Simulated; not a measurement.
## Optical response of a layer of HgSe (model structure)

Wanted: the polarisability per area and the absorbance of a HgSe (model structure) sheet. The structure is a model built here, which may or may not match a known phase.

Main program and level: unnamed code; DFT, PBE, plane-wave PAW, default files, scalar-relativistic, independent-particle optical response without local fields.

This is a report of a sequence of runs, with most program output left out.

**1. Set-up**

The cell holds 4 atoms: 2 Hg and 2 Se. Its edges and angles: a = 4.260 Å, b = 4.260 Å, c = 30.002 Å, α = 90.0°, β = 90.0°, γ = 90.0°. All Zn replaced by Hg in a single layer of ZnSe. Vacuum lies along c. The height across the vacuum is the one that the program set for its solve, not the one typed.

**2. Relaxation**

The structure was built or cut out here, so it is relaxed before any spectrum is computed.

This step: DFT, PBE, plane-wave PAW, default files, scalar-relativistic, relaxation.

The input, input.yaml:

```yaml
crystal:
  lattice:
    - [4.26046778, 0.0, 0.0]
    - [0.0, 4.26046778, 0.0]
    - [0.0, 0.0, 18.9900116]
  atoms:
    - { symbol: Hg, position: [0.0, 0.5, 0.5] }
    - { symbol: Hg, position: [0.5, 0.0, 0.5] }
    - { symbol: Se, position: [0.0, 0.0, 0.41834628] }
    - { symbol: Se, position: [0.5, 0.5, 0.58165372] }
  periodic: [true, true, false]
kpoints:
  mp_grid: { grid: [6, 6, 1] }
scf:
  occupations: { method: fermi_dirac, width: 0.05 }
hamiltonian:
  xc: pbe
  pseudopotentials: { kind: paw }
output:
  forces: true
  stress: true
relax:
  f_tol: 0.02
  max_steps: 50
  cell: {}
```

Command:

```console
$ dft run input.yaml --threads 4 --pin off --max-ram 8192MiB --backend cpu --events-out ev --progress --plain --runs-dir out
```

Run time: 14 s. Hardware: 4 threads of Intel Xeon Platinum 8559C (Emerald Rapids), shared host; peak memory 1.1 GiB.

With the open boundary the program solves in a cell lengthened to 30.0 Å along the normal; volumes below are of that cell.

Relaxation path:

| step | energy less that of the first step (eV) | largest force component (eV/Å) | volume (Å³) |
| --- | --- | --- | --- |
| 1 | 0.0000 | 2.1055 | 544.59 |
| 2 | -0.5284 | 0.0127 | 560.50 |
| 3 | -0.6192 | 0.0107 | 591.11 |
| 4 | -0.6475 | 0.0056 | 617.78 |
| 5 | -0.6486 | 0.0053 | 624.42 |
| 6* | -0.6509 | 0.0059 | 624.42 |

Relaxation steps marked * repeat the geometry before them on a plane-wave basis chosen anew for their cell, so energy and pressure can jump there.

The run keeps the 16 symmetry operations that it works with, so distortions that break them were not tested.

| cell as run | before | after | change |
| --- | --- | --- | --- |
| a (Å) | 4.260 | 4.562 | +7.1 % |
| b (Å) | 4.260 | 4.562 | +7.1 % |

The atoms that moved most (Å, along periodic axes as changes of fractional coordinates times the final cell, across vacuum about the mean position):

| atom | dx | dy | dz | length |
| --- | --- | --- | --- | --- |
| Se3 | 0.000 | 0.000 | -0.065 | 0.065 |
| Se4 | 0.000 | 0.000 | 0.065 | 0.065 |

The relaxed structure:

```xyz
4
Lattice="4.5621 0.0000 0.0000 0.0000 4.5621 0.0000 0.0000 0.0000 30.0024" Properties=species:S:1:pos:R:3
Hg    0.0000    2.2810    9.4950
Hg    2.2810    0.0000    9.4950
Se    0.0000    0.0000    7.8797
Se    2.2810    2.2810   11.1103
```

The relaxation ends with a largest force component of 0.0059 eV/Å.

**3. Ground state and bands**

The self-consistent density comes first; it also tells whether there is a gap, which decides the occupations and the need for a Drude term.

This step: DFT, PBE, plane-wave PAW, default files, scalar-relativistic, ground state.

The cell differs from the one that the last finished run ended in (c 30.002 → 18.230 Å).

The input, input.yaml:

```yaml
crystal:
  lattice:
    - [4.5620580743, 0.0, 0.0]
    - [0.0, 4.5620580743, 0.0]
    - [0.0, 0.0, 18.23]
  atoms:
    - { symbol: Hg, position: [0.0, 0.5, 0.5] }
    - { symbol: Hg, position: [0.5, 0.0, 0.5] }
    - { symbol: Se, position: [0.0, 0.0, 0.4113927681] }
    - { symbol: Se, position: [0.5, 0.5, 0.5886072319] }
kpoints:
  mp_grid: { grid: [6, 6, 1] }
  band_path:
    path: [[0.5, 0.5, 0.0], [0.0, 0.0, 0.0], [0.0, 0.5, 0.0], [0.5, 0.5, 0.0]]
    npoints: 20
scf:
  occupations: { method: fermi_dirac, width: 0.05 }
  n_extra_bands: 8
hamiltonian:
  xc: pbe
  pseudopotentials: { kind: paw }
output:
  forces: true
  stress: true
  populations: true
  write_bands: true
  write_density: true
  write_potential: true
  elf: true
  volumetric_format: npy
```

Run time: 4.5 s. Hardware: 4 threads; peak memory 1 GiB; 17 s of CPU time.

Numbers from this step:

| Quantity | Value |
| --- | --- |
| free energy | -38564.9964 eV |
| Fermi energy | -1.330 eV |
| gap by band count | 0.4987 eV |
| electrons | 72 |
| symmetry operations | 16 |
| gap on the path | 0.4987 eV |
| least direct gap on the path | 0.4987 eV |

There is a gap, 0.50 eV on the path, so no carriers' term is needed. The cell is left with forces up to 0.01 eV/Å after its relaxation.

The electronic bands at the labelled points (eV, zero at the Fermi level; v1 is the highest filled band, c1 the lowest empty one):

| point | v4 | v3 | v2 | v1 | c1 | c2 | c3 | c4 |
| --- | --- | --- | --- | --- | --- | --- | --- | --- |
| M | -2.19 | -2.19 | -2.00 | -2.00 | 2.64 | 2.64 | 3.78 | 3.78 |
| halfway | -2.55 | -1.16 | -1.01 | -0.88 | 2.11 | 2.11 | 4.23 | 4.84 |
| Γ | -1.97 | -0.54 | -0.28 | -0.28 | 0.22 | 1.02 | 2.99 | 5.22 |
| halfway | -1.52 | -0.86 | -0.66 | -0.39 | 1.08 | 1.49 | 4.35 | 5.01 |
| X | -1.00 | -1.00 | -0.80 | -0.80 | 1.45 | 1.45 | 5.34 | 5.34 |
| halfway | -1.82 | -1.82 | -1.32 | -1.32 | 2.32 | 2.32 | 4.29 | 4.29 |
| M | -2.19 | -2.19 | -2.00 | -2.00 | 2.64 | 2.64 | 3.78 | 3.78 |

Electrostatic potential energy in the ca plane at fractional y = 0.000, with atoms of Hg and Se within 0.2 Å of it. With pseudopotentials it is smooth inside the atoms' cores, unlike the true potential.

Ten even steps from '0' (-23 eV) to '9' (4 eV), each cell a mean:
```
99999999999999972341389999999999999999999999
99999999999999985112688899999999999999999999
99999999999999998767765789999999999999999999
99999999999999999987300168999999999999999999
99999999999999999986000038999999999999999999
99999999999999999985000028999999999999999999
99999999999999999987100048999999999999999999
99999999999999999887632479999999999999999999
99999999999999997435777889999999999999999999
99999999999999983121589999999999999999999999
99999999999999972452289999999999999999999999
```
Atoms in or near the plane, at fractional coordinates: Hg at (0.50, 0.50), Se at (0.41, 0.00).

ELF in the ca plane at fractional y = 0.000, with atoms of Hg and Se within 0.2 Å of it. It is the smooth field of the valence electrons, not physical close to the nuclei.

Ten even steps from '0' (0.00) to '9' (0.84), each cell a mean:
```
00000000000025899746852000000000000000000000
00000000000013699988732110000000000000000000
00000000000002468886323321000000000000000000
00000000000000124432345432000000000000000000
00000000000000000113567542100000000000000000
00000000000000000013578642100000000000000000
00000000000000011222466542100000000000000000
00000000000001246664234431000000000000000000
00000000000013589998522210000000000000000000
00000000000014799878742100000000000000000000
00000000000025899525852000000000000000000000
```
Atoms in or near the plane, at fractional coordinates: Hg at (0.50, 0.50), Se at (0.41, 0.00).

**4. Spectrum**

With the density converged, the vertical transitions are summed over the zone.

This step: DFT, PBE, plane-wave PAW, default files, scalar-relativistic, independent-particle optical response without local fields.

input.yaml, the sections that differ from step 3:

```yaml
kpoints:
  mp_grid: { grid: [6, 6, 1] }
scf:
  occupations: { method: fixed }
output:
  optics:
    e_range: [0, 10]
    de: 0.05
    sigma: 0.05
    nscf_kmesh: { grid: [10, 10, 1] }
    bands: { spectra_wanted_up_to: 10 }
# crystal, hamiltonian: as in step 3
```

It took 25 s on 4 threads; peak memory 1.6 GiB; 94 s of CPU time.

Numbers from this step:

```
static polarisability along x                         : 4.915 Å
onset (0.5 % absorbance, or the direct gap if higher) : 1.264 eV
strongest absorbance peak                             : 6.136 eV
peak absorbance                                       : 21.54 %
least direct gap on the mesh                          : 0.4982 eV
bands summed                                          : 72
spectra valid up to                                   : 14.19 eV
program's estimate of the k-sum error in Im epsilon   : 0.08 %
electrons in the f-sum                                : 21.49
```

The absorbance of the free sheet, E ∥ x or y has structure finer than the step of the table below, so its rows give means over 0.5 eV, whole bins alone (the curve runs from 0 to 10 eV). Peaks (eV: height): 2.60: 17.1, 6.15: 21.4, 7.75: 11.8.

The absorbance of the free sheet, E ∥ x or y by photon energy; means over each step:

| photon energy (eV) | absorbance of the free sheet, E ∥ x or y (%) |
| --- | --- |
| 0.5 | 0 |
| 1.0 | 0.0130 |
| 1.5 | 2.46 |
| 2.0 | 5.72 |
| 2.5 | 14.0 |
| 3.0 | 7.55 |
| 3.5 | 4.37 |
| 4.0 | 3.22 |
| 4.5 | 2.43 |
| 5.0 | 4.39 |
| 5.5 | 13.1 |
| 6.0 | 18.8 |
| 6.5 | 11.3 |
| 7.0 | 8.77 |
| 7.5 | 7.18 |
| 8.0 | 9.53 |
| 8.5 | 6.79 |
| 9.0 | 4.76 |
| 9.5 | 2.57 |

Table of Im polarisability per area, E ∥ x or y by photon energy; read off at these points:

photon energy (eV), Im polarisability per area, E ∥ x or y (Å) and a bar:
```
    0.750        0.0 
    1.000        0.0 
    1.250        0.3 #
    1.500        2.8 #######
    1.750        3.0 #######
    2.000        3.9 #########
    2.250        9.7 #######################
    2.500       10.3 #########################
    2.600       12.6 ##############################
    2.750        7.4 ##################
    3.000        4.1 ##########
    3.250        2.7 #######
    3.500        2.0 #####
    3.750        1.6 ####
    4.000        1.3 ###
    4.250        1.1 ###
    4.500        0.8 ##
    4.750        0.9 ##
    5.000        1.6 ####
    5.250        2.3 #####
    5.500        4.2 ##########
    5.750        5.7 ##############
    6.000        6.0 ##############
    6.150        7.1 #################
    6.250        4.7 ###########
    6.500        3.0 #######
    6.750        2.5 ######
    7.000        2.3 ######
    7.250        1.6 ####
    7.500        1.4 ###
    7.750        2.7 #######
    8.000        1.9 #####
    8.250        1.9 #####
    8.500        1.3 ###
    8.750        1.1 ###
    9.000        1.1 ###
    9.250        0.5 #
    9.500        0.4 #
    9.750        0.4 #
   10.000        0.5 #
```

Table of Re polarisability per area, E ∥ x or y by photon energy:

| photon energy (eV) | Re polarisability per area, E ∥ x or y (Å) |
| --- | --- |
| 0.00 | 4.91 |
| 0.25 | 4.96 |
| 0.50 | 5.12 |
| 0.75 | 5.42 |
| 1.00 | 6.01 |
| 1.25 | 8.03 |
| 1.50 | 6.66 |
| 1.75 | 6.78 |
| 2.00 | 7.86 |
| 2.25 | 7.67 |
| 2.50 | 3.40 |
| 2.75 | -3.48 |
| 3.00 | -2.31 |
| 3.25 | -1.44 |
| 3.50 | -0.777 |
| 3.75 | -0.260 |
| 4.00 | 0.177 |
| 4.25 | 0.605 |
| 4.50 | 1.13 |
| 4.75 | 2.05 |
| 5.00 | 2.84 |
| 5.25 | 3.87 |
| 5.50 | 3.81 |
| 5.75 | 1.76 |
| 6.00 | -0.282 |
| 6.25 | -3.03 |
| 6.50 | -1.95 |
| 6.75 | -1.57 |
| 7.00 | -1.83 |
| 7.25 | -1.44 |
| 7.50 | -0.798 |
| 7.75 | -0.665 |
| 8.00 | -1.18 |
| 8.25 | -1.71 |
| 8.50 | -1.51 |
| 8.75 | -1.44 |
| 9.00 | -1.46 |
| 9.25 | -1.27 |
| 9.50 | -1.01 |
| 9.75 | -0.769 |
| 10.00 | -0.681 |

**5. Static response with local fields**

Perturbation theory gives the static response with local fields and the functional's kernel, and it needs no empty bands.

This step: DFT, PBE, plane-wave PAW, default files, scalar-relativistic, static field response by perturbation theory with local fields.

input.yaml, the sections that differ from step 4:

```yaml
crystal:
  lattice:
    - [4.5620580743, 0.0, 0.0]
    - [0.0, 4.5620580743, 0.0]
    - [0.0, 0.0, 18.23]
  atoms:
    - { symbol: Hg, position: [0.0, 0.5, 0.5] }
    - { symbol: Hg, position: [0.5, 0.0, 0.5] }
    - { symbol: Se, position: [0.0, 0.0, 0.4113927681] }
    - { symbol: Se, position: [0.5, 0.5, 0.5886072319] }
  periodic: [true, true, false]
dielectric: {}
# kpoints, scf, hamiltonian: as in step 4
# output: removed
```

Wall time 61 s (4 threads); peak memory 2.7 GiB; 3.8 min of CPU time.

Numbers from this step:

| Property | Result |
| --- | --- |
| static polarisability along x | 4.463 Å |

Polarisability per area with local fields (Å):

```
4.46 0.00 0.00
0.00 4.46 0.00
0.00 0.00 0.40
```

Diagonal elements. Born, by row:

| atom | Z*xx (e) | Z*yy (e) | Z*zz (e) |
| --- | --- | --- | --- |
| Hg1 | 3.321 | 3.321 | 0.2 |
| Hg2 | 3.321 | 3.321 | 0.2 |
| Se3 | -3.321 | -3.321 | -0.2 |
| Se4 | -3.321 | -3.321 | -0.2 |

The principal values of the polarisability per area with local fields are 0.40, 4.46 and 4.46 Å.

**6. What came out**

```yaml
gap_on_the_path: 0.499 eV
least_direct_gap_on_the_path: 0.499 eV
static_polarisability_along_x: 4.91 Å
onset_0p5_absorbance_or_the_direct_gap_if_higher: 1.26 eV
strongest_absorbance_peak: 6.14 eV
peak_absorbance: 21.5 %
static_polarisability_along_x_static_response_with_local_fields: 4.46 Å
```

What this shows: At this level (PBE, independent particles) the HgSe sheet has a static in-plane polarisability of 4.91 Å (4.46 Å with local fields) and absorbs 12.1 % of green light at normal incidence. The gap on the path is direct, 0.50 eV. The absorbance passes 0.5 % only at 1.26 eV, 0.77 eV above the least direct gap: the lowest transitions are weak or forbidden for this polarisation, or few states take part. In the base run the highest peak of the absorbance is 21.5 % of normally incident light, at 6.14 eV (E ∥ x, up to 10 eV). With local fields and the functional's kernel the static response is 4.46 against 4.91 for independent particles (-9 %). In the base spectrum excitons and phonon-assisted transitions are missing, and so are local fields; PBE gaps are as a rule too small, which pulls the onset down and the polarisability up, while the missing spin-orbit coupling works the other way with such heavy atoms. In the base run ε includes the program's bounded estimate of what the bands above those summed add. Spin-orbit coupling is left out although heavy atoms are present. In the base run the cell is 18.2 Å high, and the in-plane polarisability is (ε − 1) times that height over 4π; a run in another cell uses its own height.

[Logs are printed without paths, hosts, clocks, repeated set-up lines and the standing remarks that a program may print on its own settings, such as how far it seeks lower states.]

[Hosts, paths, dates, database ids (printed as entryN), source tags and the programs' standing remarks are cut or masked in the printed files.]
